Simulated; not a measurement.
## Gd2BiO2: which magnetic order is lowest: cost of one run

PBE; plane-wave spin-polarised DFT, collinear, default PAW files, self-consistent single point. The cell holds 10 atoms.

This order needs a doubled cell of 10 atoms.

Input file input.yaml:

```yaml
crystal:
  lattice:
    - [-1.95599604, 1.95599604, 6.81515531]
    - [1.95599604, -1.95599604, 6.81515531]
    - [3.91199208, 3.91199208, -13.63031062]
  atoms:
    - { symbol: Gd, position: [0.66636983, 0.66636983, 0.0], spin: 7.0 }
    - { symbol: Gd, position: [0.66636983, 0.66636983, 0.5], spin: -7.0 }
    - { symbol: Gd, position: [0.33363017, 0.33363017, 0.0], spin: 7.0 }
    - { symbol: Gd, position: [0.33363017, 0.33363017, 0.5], spin: -7.0 }
    - { symbol: Bi, position: [0.0, 0.0, 0.0] }
    - { symbol: Bi, position: [0.0, 0.0, 0.5] }
    - { symbol: O, position: [0.75, 0.25, 0.25] }
    - { symbol: O, position: [0.75, 0.25, 0.75] }
    - { symbol: O, position: [0.25, 0.75, 0.25] }
    - { symbol: O, position: [0.25, 0.75, 0.75] }
magnetization:
  spin_polarized: true
kpoints:
  mp_grid: { grid: [10, 10, 5] }
hamiltonian:
  xc: pbe
scf:
  occupations: { method: fermi_dirac, width: 0.1 }
  lower_state_search: "off"
checkpoint:
  write: ground.run
  compress: false
  write_wavefunctions: false
  write_every: 100000
```

The run is started by

```
> dft run input.yaml --threads 4 --pin off --max-ram 8192MiB --backend cpu --events-out ev --progress --plain --runs-dir out
```

The cutoff in use is 420 eV. For reference, a run of the same kind (10 atoms, 141 k-points, 93 bands, 4,075 plane waves and two spins; 16 SCF cycles) took 97 s and 2.9 GiB on the same hardware.

**Question.** How long does this run take on 4 threads of Arm Neoverse V1, shared host, and how much memory does it need?

A cutoff of 420 eV is a sphere of radius 10.5 Å⁻¹, so a cell of 209 Å³ holds about V·G³/6π² = 4,077 plane waves. Symmetry cuts the 10×10×5 mesh from 500 to 93 points. The run has 93 k-points, 93 bands, 4,069 plane waves and two spins. Taking the work of a cycle as k-points × spins × bands × plane waves, that is 0.66 times the reference, or 64 s at the reference's 16 cycles. The run needed as many. One copy of the wavefunctions takes 1 GiB at 16 bytes a coefficient, against 1.6 GiB in the reference; grids, projectors and work arrays come on top. Measured: about 60 s, with a peak of 2.2 GiB. The estimate holds within 25 %.

[Logs and program files are shortened in this print: banners, set-up blocks, solver, clock and traceback lines can be left out without a mark of their own.]

[Logs are printed without paths, hosts, clocks, repeated set-up lines and the standing remarks that a program may print on its own settings, such as how far it seeks lower states.]

[Hosts, paths, dates, database ids (printed as entryN), source tags and the programs' standing remarks are cut or masked in the printed files.]

[Where a cell is said to come from a database of computed structures, the database is the Materials Project.]
